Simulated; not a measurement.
# Ge3N4 (P6_3/m): the host for defect calculations, part 2 of 2

Aim: the runs on the perfect crystal Ge3N4 (P6_3/m) that a defect calculation needs first.

Plane-wave PAW DFT, PBEsol; single point of the host's primitive cell on a dense mesh; PAW set soft_1 (the session's first sound run).

So far: Starting point; Primitive cell on a dense mesh; Self-consistent run; Defect free supercell relaxed from its symmetric sites.

## Step 5: Defect free supercell relaxed from displaced atoms

This step: plane-wave PAW DFT, PBEsol; relaxation of the defect-free supercell from random displacements, a test of the host's stability; PAW set soft_1.

The input, pristine.rattled/input.yaml:

```yaml
crystal:
  lattice:
    - [8.0572511372, -2.89e-08, 0.0]
    - [-4.0286255436, 6.9777841839, 0.0]
    - [0.0, 0.0, 6.1693028542]
  atoms:
    - { symbol: Ge, position: [0.8305624561, 0.2371621574, 0.375] }
    - { symbol: Ge, position: [0.5934002986, 0.8305624561, 0.125] }
    - { symbol: Ge, position: [0.2371621574, 0.4065997014, 0.125] }
    - { symbol: Ge, position: [0.7628378426, 0.5934002986, 0.375] }
    - { symbol: Ge, position: [0.4065997014, 0.1694375439, 0.375] }
    - { symbol: Ge, position: [0.1694375439, 0.7628378426, 0.125] }
    - { symbol: "N", position: [0.6666666667, 0.3333333333, 0.375] }
    - { symbol: "N", position: [0.3333333333, 0.6666666667, 0.125] }
    - { symbol: "N", position: [0.6696193425, 0.9742019481, 0.375] }
    - { symbol: "N", position: [0.6954173944, 0.6696193425, 0.125] }
    - { symbol: "N", position: [0.9742019481, 0.3045826056, 0.125] }
    - { symbol: "N", position: [0.0257980519, 0.6954173944, 0.375] }
    - { symbol: "N", position: [0.3303806575, 0.0257980519, 0.125] }
    - { symbol: "N", position: [0.3045826056, 0.3303806575, 0.375] }
    - { symbol: Ge, position: [0.8305624561, 0.2371621574, 0.875] }
    - { symbol: Ge, position: [0.5934002986, 0.8305624561, 0.625] }
    - { symbol: Ge, position: [0.2371621574, 0.4065997014, 0.625] }
    - { symbol: Ge, position: [0.7628378426, 0.5934002986, 0.875] }
    - { symbol: Ge, position: [0.4065997014, 0.1694375439, 0.875] }
    - { symbol: Ge, position: [0.1694375439, 0.7628378426, 0.625] }
    - { symbol: "N", position: [0.6666666667, 0.3333333333, 0.875] }
    - { symbol: "N", position: [0.3333333333, 0.6666666667, 0.625] }
    - { symbol: "N", position: [0.6696193425, 0.9742019481, 0.875] }
    - { symbol: "N", position: [0.6954173944, 0.6696193425, 0.625] }
    - { symbol: "N", position: [0.9742019481, 0.3045826056, 0.625] }
    - { symbol: "N", position: [0.0257980519, 0.6954173944, 0.875] }
    - { symbol: "N", position: [0.3303806575, 0.0257980519, 0.625] }
    - { symbol: "N", position: [0.3045826056, 0.3303806575, 0.875] }
basis:
  ecutwfc: 420
  xc_grid: 2
hamiltonian:
  xc: pbesol
  pseudopotentials: { kind: paw, paw: { folder: soft_1 }, xc_functional: pbe }
kpoints:
  mp_grid: { grid: [1, 1, 1], shift: [0.25, 0.25, 0.25] }
scf:
  occupations: { method: fermi_dirac, width: 0.01 }
  max_iter: 80
output:
  forces: true
relax:
  f_tol: 0.01
  max_steps: 120
  random_displacement: { amplitude: 0.08, seed: 5020 }
checkpoint:
  write: "../pristine.rattled.run"
  compress: false
  write_wavefunctions: false
  write_every: 100000
```

Run with:

```sh
$ dft run input.yaml --threads 8 --pin off --max-ram 15073MiB --backend cpu --events-out ev --progress --plain --runs-dir out
```

Numbers of over 12 decimals in the logs are rounded to 6 here.

What it wrote:

```text
[...]
Crystal: 28 atoms, lattice volume = 346.849 Å³
Basis set: ecut = 420 eV, 6807 PW (Γ), exchange–correlation on 108×108×90 points (8 copies of the dense FFT grid, shifted against one another)
Bands: 152, of which v1, the nominal top of the filled ones, is band 124 counted from 1 (123 counted from 0)
Symmetry: 1 space group operations
k-points: 1
[...]
SCF iter   1: F=—  HF=-57112.512852 eV  |F-HF|=—  |Δ(HF+E_count)|=         —  Δρ=1.16e-1  dr2=4.47e1  ethr=3.10e-3  ⟨swp⟩=6.0  Hψ=590  notcnv=0
[...]
SCF iter  10: F=-57099.818673 eV  HF=-57099.818673 eV  |F-HF|=4.69e-7  |Δ(HF+E_count)|=   1.29e-6  Δρ=1.60e-5  dr2=9.13e-7  ethr=1.01e-9  ⟨swp⟩=3.0  Hψ=517  notcnv=0
SCF 1 converged in 10 iterations: F = -57099.818673 eV  dr2 = 9.13e-7
[...]
relax step   1: F+E_penalty+E_count = -57099.81867324 eV  Δ(F+E_penalty+E_count) = +0.000e0 eV  max|allowed force component| = 3.999e0 eV/Å  Δτ_max = 0.0000 Å  (10 SCF iters, dr2 threshold 2.50e-6 eV, accepted)
[...]
relax step   2: F+E_penalty+E_count = -57101.76614170 eV  Δ(F+E_penalty+E_count) = -1.947e0 eV  max|allowed force component| = 1.844e0 eV/Å  Δτ_max = 0.0964 Å  (6 SCF iters, dr2 threshold 1.00e-4 eV, accepted)
relax step   3: F+E_penalty+E_count = -57102.34697174 eV  Δ(F+E_penalty+E_count) = -5.808e-1 eV  max|allowed force component| = 1.306e-1 eV/Å  Δτ_max = 0.0723 Å  (6 SCF iters, dr2 threshold 1.00e-4 eV, accepted)
relax step   4: F+E_penalty+E_count = -57102.34900690 eV  Δ(F+E_penalty+E_count) = -2.035e-3 eV  max|allowed force component| = 2.304e-2 eV/Å  Δτ_max = 0.0068 Å  (5 SCF iters, dr2 threshold 1.07e-6 eV, accepted)
SCF iter   1: F=—  HF=-57102.349202 eV  |F-HF|=—  |Δ(HF+E_count)|=         —  Δρ=4.98e-4  dr2=2.99e-4  ethr=1.42e-6  ⟨swp⟩=2.0  Hψ=252  notcnv=0  defer=23
[...]
SCF iter   6: F=-57102.349215 eV  HF=-57102.349215 eV  |F-HF|=5.82e-11  |Δ(HF+E_count)|=   6.45e-9  Δρ=1.89e-6  dr2=1.33e-8  ethr=4.03e-11  ⟨swp⟩=4.0  Hψ=453  notcnv=0
SCF 5 converged in 6 iterations: F = -57102.349215 eV  dr2 = 1.33e-8
relax step   5: F+E_penalty+E_count = -57102.34921530 eV  Δ(F+E_penalty+E_count) = -2.084e-4 eV  max|allowed force component| = 6.475e-3 eV/Å  Δτ_max = 0.0040 Å  (6 SCF iters, accepted)
SCF converged after 6 iterations
Free energy (F): -57102.349215 eV
[...]
Internal energy: -57102.349215 eV  (E = F + TS)
E sigma→0 (E₀):  -57102.349215 eV
Fermi energy:    10.433429 eV
[...]
--- Forces (eV/Å), atoms counted from 1 ---
  atom   1  Ge     0.00084373     0.00204924    -0.00031906
  atom   2  Ge    -0.00263514     0.00074661     0.00095002
  atom   3  Ge     0.00642979    -0.00342425     0.00170291
  atom   4  Ge    -0.00293014     0.00273155    -0.00173406
  atom   5  Ge     0.00172540    -0.00065737     0.00181822
  atom   6  Ge    -0.00248492    -0.00162444    -0.00203502
  atom   7  N      0.00014857     0.00005699    -0.00258631
  atom   8  N     -0.00024388     0.00323327    -0.00076116
  atom   9  N      0.00150537    -0.00033127     0.00104239
  atom  10  N      0.00252877    -0.00478757     0.00149556
  atom  11  N     -0.00370169     0.00282420    -0.00297709
  atom  12  N      0.00434873     0.00121044     0.00283743
  atom  13  N      0.00041216    -0.00201068    -0.00272900
  atom  14  N     -0.00189218    -0.00010118     0.00109620
  atom  15  Ge     0.00119749     0.00523003     0.00222092
  atom  16  Ge    -0.00165864     0.00122669     0.00044294
  atom  17  Ge     0.00590997    -0.00006399    -0.00038408
  atom  18  Ge    -0.00199211     0.00031136     0.00105971
  atom  19  Ge     0.00158360    -0.00300675     0.00333654
  atom  20  Ge    -0.00338623    -0.00235906    -0.00131769
  atom  21  N     -0.00004425    -0.00026467    -0.00242432
  atom  22  N     -0.00153114    -0.00126125    -0.00052237
  atom  23  N      0.00150760    -0.00361168    -0.00286194
  atom  24  N      0.00139319    -0.00089599    -0.00151162
  atom  25  N     -0.00305406     0.00027301     0.00405315
  atom  26  N      0.00198620     0.00039651     0.00290256
  atom  27  N      0.00049954     0.00220132    -0.00213348
  atom  28  N     -0.00647518     0.00189872    -0.00066189
  max |Σ_I F_I| component: 1.02e-5 eV/Å
--- Relaxed structure (5 steps of the walk, 5 accepted, 0 SCFs on fresh bases) ---
  F+E_penalty+E_count = -57102.34921530 eV   max|allowed force component| = 6.475e-3 eV/Å
  atoms:
    - { symbol: Ge, position: [0.832573, 0.238459, 0.376510] }
    - { symbol: Ge, position: [0.592923, 0.830724, 0.127347] }
    - { symbol: Ge, position: [0.238684, 0.405518, 0.127811] }
    - { symbol: Ge, position: [0.762042, 0.592903, 0.375856] }
    - { symbol: Ge, position: [0.407788, 0.167696, 0.376329] }
    - { symbol: Ge, position: [0.168162, 0.759935, 0.127155] }
    - { symbol: N, position: [0.667679, 0.333433, 0.372148] }
    - { symbol: N, position: [0.333046, 0.664964, 0.131740] }
    - { symbol: N, position: [0.668382, 0.974346, 0.377596] }
    - { symbol: N, position: [0.695351, 0.669979, 0.125979] }
    - { symbol: N, position: [0.976127, 0.304858, 0.127005] }
    - { symbol: N, position: [0.024574, 0.693253, 0.376652] }
    - { symbol: N, position: [0.332168, 0.024090, 0.126089] }
    - { symbol: N, position: [0.305695, 0.328746, 0.377672] }
    - { symbol: Ge, position: [0.832594, 0.238460, 0.876495] }
    - { symbol: Ge, position: [0.592933, 0.830729, 0.627357] }
    - { symbol: Ge, position: [0.238701, 0.405513, 0.627830] }
    - { symbol: Ge, position: [0.762078, 0.592932, 0.875846] }
    - { symbol: Ge, position: [0.407835, 0.167712, 0.876311] }
    - { symbol: Ge, position: [0.168168, 0.759911, 0.627141] }
    - { symbol: N, position: [0.667717, 0.333455, 0.872146] }
    - { symbol: N, position: [0.333075, 0.664980, 0.631741] }
    - { symbol: N, position: [0.668385, 0.974370, 0.877609] }
    - { symbol: N, position: [0.695267, 0.669890, 0.626002] }
    - { symbol: N, position: [0.976150, 0.304950, 0.626963] }
    - { symbol: N, position: [0.024604, 0.693254, 0.876647] }
    - { symbol: N, position: [0.332152, 0.024059, 0.626089] }
    - { symbol: N, position: [0.305730, 0.328743, 0.877686] }
```

Run time: 4.7 s. Hardware: 8 threads of Intel Xeon at 2.80GHz (Skylake/Cascade Lake), shared host; peak memory 0.7 GiB.

Step by step:

```tsv
step	energy less that of the first step (eV)	largest force component (eV/Å)
1	0.0000	3.9992
2	-1.9475	1.8439
3	-2.5283	0.1306
4	-2.5303	0.0230
5	-2.5305	0.0065
```

The atoms that moved most (Å, from the sites as typed, ahead of the random displacement, the mean shift of all atoms taken out):

```tsv
atom	dx	dy	dz	length
N8	-0.002	-0.006	0.030	0.031
N22	-0.002	-0.006	0.030	0.031
N21	0.002	0.006	-0.029	0.030
N7	0.002	0.006	-0.029	0.030
N23	-0.017	0.007	0.005	0.019
N9	-0.017	0.007	0.005	0.019
N27	0.015	-0.007	-0.005	0.017
N13	0.015	-0.006	-0.005	0.017
```

The relaxed structure:

```xyz
28
Lattice="8.0573 0.0000 0.0000 -4.0286 6.9778 0.0000 0.0000 0.0000 6.1693" Properties=species:S:1:pos:R:3 pbc="T T T"
Ge    5.7476    1.6639    2.3228
Ge    1.4307    5.7966    0.7856
Ge    0.2895    2.8296    0.7885
Ge    3.7514    4.1371    2.3188
Ge    2.6101    1.1701    2.3217
Ge   -1.7066    5.3027    0.7845
N     4.0364    2.3266    2.2959
N     0.0045    4.6400    0.8127
N     1.4600    6.7988    2.3295
N     2.9035    4.6750    0.7772
N     6.6367    2.1272    0.7835
N    -2.5949    4.8374    2.3237
N     2.5793    0.1681    0.7779
N     1.1387    2.2939    2.3300
Ge    5.7478    1.6639    5.4074
Ge    1.4307    5.7966    3.8704
Ge    0.2896    2.8296    3.8733
Ge    3.7515    4.1374    5.4034
Ge    2.6104    1.1703    5.4062
Ge   -1.7064    5.3025    3.8690
N     4.0366    2.3268    5.3805
N     0.0047    4.6401    3.8974
N     1.4600    6.7989    5.4142
N     2.9032    4.6743    3.8620
N     6.6366    2.1279    3.8679
N    -2.5946    4.8374    5.4083
N     2.5793    0.1679    3.8625
N     1.1390    2.2939    5.4147
```

The relaxation ends 90 meV an atom lower than the displaced start, with a largest force component of 0.0065 eV/Å.

## Step 6: Outcome

| Item | Value |
| --- | --- |
| supercell relaxed in its symmetry less the displaced and relaxed one | 0.000 eV |
| energy an atom at one point at (¼, ¼, ¼) less that on the dense mesh | -0.015 eV |

What this shows: Step 4: First to last step the energy falls by 0.012 eV; the largest move, 0.028 Å, is that of N8 and 3 other atoms alike. Step 5: The energy fell by 2.531 eV from the randomly displaced start; against the sites as typed, N8 ends farthest off, by 0.03 Å, once the mean shift is taken out. The displaced cell ends within 0.01 eV of the symmetric one relaxed in its symmetry; both have left the space group of the host as typed, so the structure that they share lies below it at these k-points. All at zero temperature.

[Logs are printed without paths, hosts, clocks, repeated set-up lines and the standing remarks that a program may print on its own settings, such as how far it seeks lower states.]

[Hosts, paths, dates, database ids (printed as entryN), source tags and the programs' standing remarks are cut or masked in the printed files.]

[Runs of the host that timed out are not shown.]

[For some hosts the program warned that the k-mesh of the response run may be too coarse for force constants and the static dielectric constant; such warnings are not always shown.]

[The program warned that the k-mesh of a response run behind this text may be too coarse: force constants, and the static dielectric constant and all else formed from them, are not shown converged.]
